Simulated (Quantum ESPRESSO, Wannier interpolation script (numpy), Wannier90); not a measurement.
# Si2W: intrinsic spin Hall effect, part 2 of 3

Wanted: a Wannier model of Si2W with spin–orbit coupling and its spin Hall conductivity.

Quantum ESPRESSO and Wannier90; PBE, plane waves, spinors with spin–orbit coupling; Wannier interpolation.

So far. Step 2 (SCF on spinors): The run, held to time reversal, converged; its Fermi energy lies at 16.68 eV on this program's zero.

### Step 7. Check of the interpolation

Level of this step: PBE plane-wave DFT on spinors with spin-orbit coupling, PseudoDojo norm-conserving fully relativistic potentials; Wannier interpolation (Wannier90).

Before any sum the model is held against the path.

Contents of w.win:

```
(the same file with)
geninterp = true
```

On the command line:

```bash
$ OMP_NUM_THREADS=1 postw90.x w > geninterp.out
```

What it wrote:

```text
[excerpt: banners, tables of k-points and intermediate centres left out]
                                    SYSTEM
                                    ------
                              Lattice Vectors (Ang)
                    a_1    -1.606900   1.606900   3.914950
                    a_2     1.606900  -1.606900   3.914950
                    a_3     1.606900   1.606900  -3.914950
                   Unit Cell Volume:      40.43560  (Ang^3)
                        Reciprocal-Space Vectors (Ang^-1)
                    b_1    -0.000000   1.955064   0.802460
                    b_2     1.955064  -0.000000   0.802460
                    b_3     1.955064   1.955064  -0.000000
 *----------------------------------------------------------------------------*
 |   Site       Fractional Coordinate          Cartesian Coordinate (Ang)     |
 +----------------------------------------------------------------------------+
 | si   1   0.33470   0.33470  -0.00000   |   -0.00000   0.00000   2.62067    |
 | si   2   0.66530   0.66530  -0.00000   |    0.00000  -0.00000   5.20923    |
 | w    1   0.00000   0.00000   0.00000   |    0.00000   0.00000   0.00000    |
 *----------------------------------------------------------------------------*
 *-------------------------------- POSTW90 -----------------------------------*
 |  Number of Wannier Functions               :                34             |
 |  Number of electrons per state             :                 1             |
 |  Scissor shift applied to conduction bands :             0.000             |
 |  Number of valence bands                   :       not defined             |
 |  Fermi energy (eV)                         :             0.000             |
 |  Output verbosity (1=low, 5=high)          :                 1             |
[... cut ...]
 *----------------------------------------------------------------------------*
 *----------------------------------------------------------------------------*
 *------------------------Generic Band Interpolation--------------------------*
 |  Compute Properties at given k-points      :                 T             |
 |  Calculate band gradients                  :                 F             |
 |  Write data into a single file             :                 T             |
 *----------------------------------------------------------------------------*
 *---------------------------------- K-MESH ----------------------------------*
 +----------------------------------------------------------------------------+
 |                    Distance to Nearest-Neighbour Shells                    |
 |                    ------------------------------------                    |
 |          Shell             Distance (Ang^-1)          Multiplicity         |
 |          -----             -----------------          ------------         |
 +----------------------------------------------------------------------------+
 | The b-vectors are chosen automatically                                     |
 | The following shells are used:                       1,  2                 |
 +----------------------------------------------------------------------------+
 |                        Shell   # Nearest-Neighbours                        |
 |                        -----   --------------------                        |
 |                          1               2                                 |
 |                          2               8                                 |
 +----------------------------------------------------------------------------+
 | Completeness relation is fully satisfied [Eq. (B1), PRB 56, 12847 (1997)]  |
 +----------------------------------------------------------------------------+
 |                  b_k Vectors (Ang^-1) and Weights (Ang^2)                  |
 |                  ----------------------------------------                  |
 |            No.         b_k(x)      b_k(y)      b_k(z)        w_b           |
 |            ---        --------------------------------     --------        |
 +----------------------------------------------------------------------------+
 |                           b_k Directions (Ang^-1)                          |
 |                           -----------------------                          |
 |            No.           x           y           z                         |
 |            ---        --------------------------------                     |
 +----------------------------------------------------------------------------+
 Reading restart information from file w.chk :
 written on   at 02:49:34 ... done
 *---------------------------------------------------------------------------*
 |                      Generic Band Interpolation routines                  |
 *---------------------------------------------------------------------------*
 |                                All done.                                  |
 *---------------------------------------------------------------------------*
 *===========================================================================*
 *===========================================================================*
 All done: postw90 exiting
```

Wannier model against the run's bands. The electronic bands at the labelled points (eV, zero at the Fermi level; # counts the bands kept):

```
  point     #9    #10    #11    #12    #13    #14   #15   #16
      Γ  -2.70  -2.70   0.70   0.70   2.50   2.50  2.99  2.99
halfway  -2.75  -2.75  -1.89  -1.89   3.11   3.11  3.43  3.43
      X  -3.20  -3.20  -1.75  -1.75   2.83   2.83  2.98  2.98
halfway  -2.92  -2.92  -1.88  -1.88   1.22   1.22  3.00  3.00
      P  -2.52  -2.52  -2.29  -2.29   0.17   0.17  2.99  2.99
halfway  -2.26  -2.26  -1.93  -1.93   0.40   0.40  2.76  2.76
      N  -2.67  -2.67  -0.35  -0.35   2.76   2.76  2.83  2.83
halfway  -2.15  -2.15  -1.28  -1.28   1.35   1.35  2.25  2.25
      Γ  -2.70  -2.70   0.70   0.70   2.50   2.50  2.99  2.99
halfway  -2.16  -2.16   0.76   0.76   1.41   1.41  1.60  1.60
      M  -0.67  -0.67  -0.54  -0.54  -0.33  -0.33  0.91  0.91
```

The same for DFT:

```
point     #9    #10    #11    #12    #13    #14   #15   #16
    Γ  -2.70  -2.70   0.70   0.70   2.50   2.50  2.99  2.99
    X  -3.20  -3.20  -1.75  -1.75   2.83   2.83  2.98  2.98
    P  -2.49  -2.49  -2.22  -2.22   0.14   0.14  3.00  3.00
    N  -2.67  -2.67  -0.35  -0.35   2.76   2.76  2.83  2.83
    Γ  -2.70  -2.70   0.70   0.70   2.50   2.50  2.99  2.99
    M  -0.67  -0.67  -0.54  -0.54  -0.33  -0.33  0.91  0.91
```

Numbers from this step:

* miss along the path near the Fermi energy, r.m.s.: 0.0187 eV
* miss along the path near the Fermi energy, largest: 0.0729 eV

### Step 8. Sums over the zone

Now the model is summed over the zone. Several meshes show the convergence; the finer ones use the symmetry of the state to skip equivalent points.

A script takes Wannier90's subspace and gauge as they are, with no iterations of its own, and reads the exact spin matrices. Pairs of states closer than 0.02 eV are damped in the spin and orbital sums (the key broadening serves the optics alone). Meshes are rounded to multiples of the Wannier mesh, and the results are averaged over the point group, which imposes its zeros and equalities. The key l_leaves_out drops the listed p shells from the orbital operator. 

Contents of berry.in:

```
seed = w
model = wannier90
reduce_mesh = true
fermi_energy = 16.67836
temperature = 300
threads = 8
electrons = 14
meshes = 30 30 30  60 60 60  90 90 90
outer_window = 2.45 46.68
frozen_window = 2.45 19.68
l_leaves_out = 6  # p shells of the metals
broadening = 0.1
```

On the command line:

```bash
$ python berry.py berry.in
```

What it wrote:

```text
Wannier interpolation of Berry-phase quantities

 bands 70, functions 34, k-points 216 (6 6 6), neighbours 10
 states in the outer window: 56 to 68; frozen: 16 to 20
 subspace: Omega_I = 35.2275 A^2 [...]; least singular value of the projections 1.06e-04; [...]; share on the trial orbitals 0.9290
 total spread 66.0334 A^2
   n      centre (A)                     spread (A^2)
   1    0.0000    0.0000    2.6264     1.3513
   2    0.0000    0.0000    2.6264     1.3513
   3    0.0000    0.0000    2.8465     1.3952
   4    0.0000    0.0000    2.8465     1.3952
   5    0.0000    0.0000    2.4160     1.4508
   6    0.0000    0.0000    2.4160     1.4508
[...]
sums are averaged over 32 operations of the point group (16 with time reversal)
 Fermi level of the model for 14 electrons at 300 K: 16.7476 eV (+69 meV from the typed one)
 model ready after 11 s

 anomalous Hall conductivity at the Fermi level (S/cm)
   mesh            T = 0: yz          zx          xy    |  T: yz          zx          xy       seconds   points summed
   30   30   30          0.0         0.0         0.0  |         0.0         0.0         0.0      10.2     27000
   60   60   60          0.0         0.0         0.0  |         0.0         0.0         0.0       8.2     22032
   90   90   90          0.0         0.0         0.0  |         0.0         0.0         0.0      22.0     62208
 mesh 30 30 30: spin Hall z:xy x:yz y:zx    -216.4       8.4     -21.1; orbital    1856.9    2425.2    2475.1; Nernst   0.000   0.000   0.000
 mesh 60 60 60: spin Hall z:xy x:yz y:zx    -215.9       8.4     -20.9; orbital    1856.2    2425.3    2475.5; Nernst   0.000   0.000   0.000
 mesh 90 90 90: spin Hall z:xy x:yz y:zx    -215.9       8.4     -20.9; orbital    1855.8    2425.2    2475.8; Nernst   0.000   0.000   0.000
 largest part removed by the averaging on the shifted mesh 30 30 30 (noise of model and mesh): ahc 0, shc 1, ohc 3

 at the Fermi level, T = 300 K: states below 14.000, density of states 0.221 /eV a cell
[...]
plasma energies xx yy zz (eV):    2.522    2.522    2.915
[...]
spin Hall conductivity ((hbar/e) S/cm); rows current, columns field
   x         0.0        0.0        0.0
             0.0        0.0        8.4
             0.0       20.9        0.0
   y         0.0        0.0       -8.4
             0.0        0.0        0.0
           -20.9        0.0        0.0
   z         0.0     -215.9        0.0
           215.9        0.0        0.0
             0.0        0.0        0.0
 orbital (atom-centred) Hall conductivity ((hbar/e) S/cm); rows current, columns field
   x         0.0        0.0        0.0
             0.0        0.0     2425.2
             0.0    -2475.8        0.0
   y         0.0        0.0    -2425.2
             0.0        0.0        0.0
          2475.8        0.0        0.0
   z         0.0     1855.8        0.0
         -1855.8        0.0        0.0
             0.0        0.0        0.0
[...]
done after 52 s
```

Wall time 52 s (8 threads); peak memory 0.82 GiB; 6 min of CPU time.

Counting electrons on the dense mesh moves the Fermi energy by +69 meV from the typed one; the mesh and smearing of the self-consistent run and the miss of the model all enter. All sums of the script use the moved value.

The model follows the run's bands within 1.5 eV of the Fermi energy to 19 meV r.m.s. and 73 meV at worst, inside the 50 and 400 meV that were set as limits.

On the meshes from coarse to fine the spin Hall component z:xy at 300 K reads -216, -216 and -216 (hbar/e) S/cm. The last step changes it by under 1 %, so at the Fermi energy the sum has settled for this model.

T = 300 K, mesh [90, 90, 90]. Table of spin Hall conductivity by shift of the Fermi energy, zero at the neutral filling; values in (hbar/e) S/cm:

```
shift of the Fermi energy (eV)  z:xy   x:yz   y:zx
                         -1.50  -264   -331   -307
                         -1.35  -239   -285   -260
                         -1.20  -226   -256   -229
                         -1.05  -211   -237   -212
                         -0.95  -191   -218   -203
                         -0.80  -163   -214   -225
                         -0.65  -158   -227   -264
                         -0.50  -153  -71.7  -90.8
                         -0.35  -213   80.4   -4.9
                         -0.20  -227   18.6  -20.3
                         -0.05  -220    8.1  -22.1
                          0.00  -216    8.4  -20.9
                          0.05  -212    9.7  -19.2
                          0.20  -198   18.4  -10.4
                          0.35  -182   32.5    3.2
                          0.50  -165   49.2   20.1
                          0.65  -133   69.4   48.7
                          0.80  -115     82   72.6
                          0.95  -131   18.4   -7.2
                          1.05  -170   -9.1  -32.3
                          1.20  -245   -5.2   -6.7
                          1.35  -288  -15.2      7
                          1.50  -338  -27.4   20.4
```

Lorentzian half width 0.1 eV; sound only where both levels lie in the frozen window. Table of interband conductivity by photon energy:

```
photon energy (eV)  Re xx = Re yy (S/cm)  Re zz (S/cm)
            0.0000                   288           368
            0.2500                   354           433
            0.5000                   499           589
            0.7500                   583           637
            1.0000                   740           761
            1.2500                  1016          1163
            1.5000                  1517          2134
            1.7500                  1732          3331
            2.0000                  2219          4956
            2.2500                  4018          9493
            2.5000                  5854         13269
            2.7500                  6991         14936
            3.0000                  7297         14313
            3.2500                  7678         12949
            3.5000                  8407         10862
            3.7500                 10887         10801
            4.0000                 13800         11227
            4.2500                 15020         11518
            4.5000                 15298         12409
            4.7500                 16355         14763
            5.0000                 17168         13115
            5.2500                 16586         11397
            5.5000                 15708         11602
            5.7500                 14563         11805
            6.0000                 14371         12637
```

[end of part 2 of 3]

[Logs and program files are shortened in this print: banners, set-up blocks, solver, clock and traceback lines can be left out without a mark of their own.]

[Logs are printed without paths, hosts, clocks, repeated set-up lines and the standing remarks that a program may print on its own settings, such as how far it seeks lower states.]

[Hosts, paths, dates, database ids (printed as entryN), source tags and the programs' standing remarks are cut or masked in the printed files.]

[Where a cell is said to come from a database of computed structures, the database is the Materials Project.]

[Lattice constants of own cells that a recipe calls measured were typed without a cited source.]

[This study's Quantum ESPRESSO runs used version 7.5.]
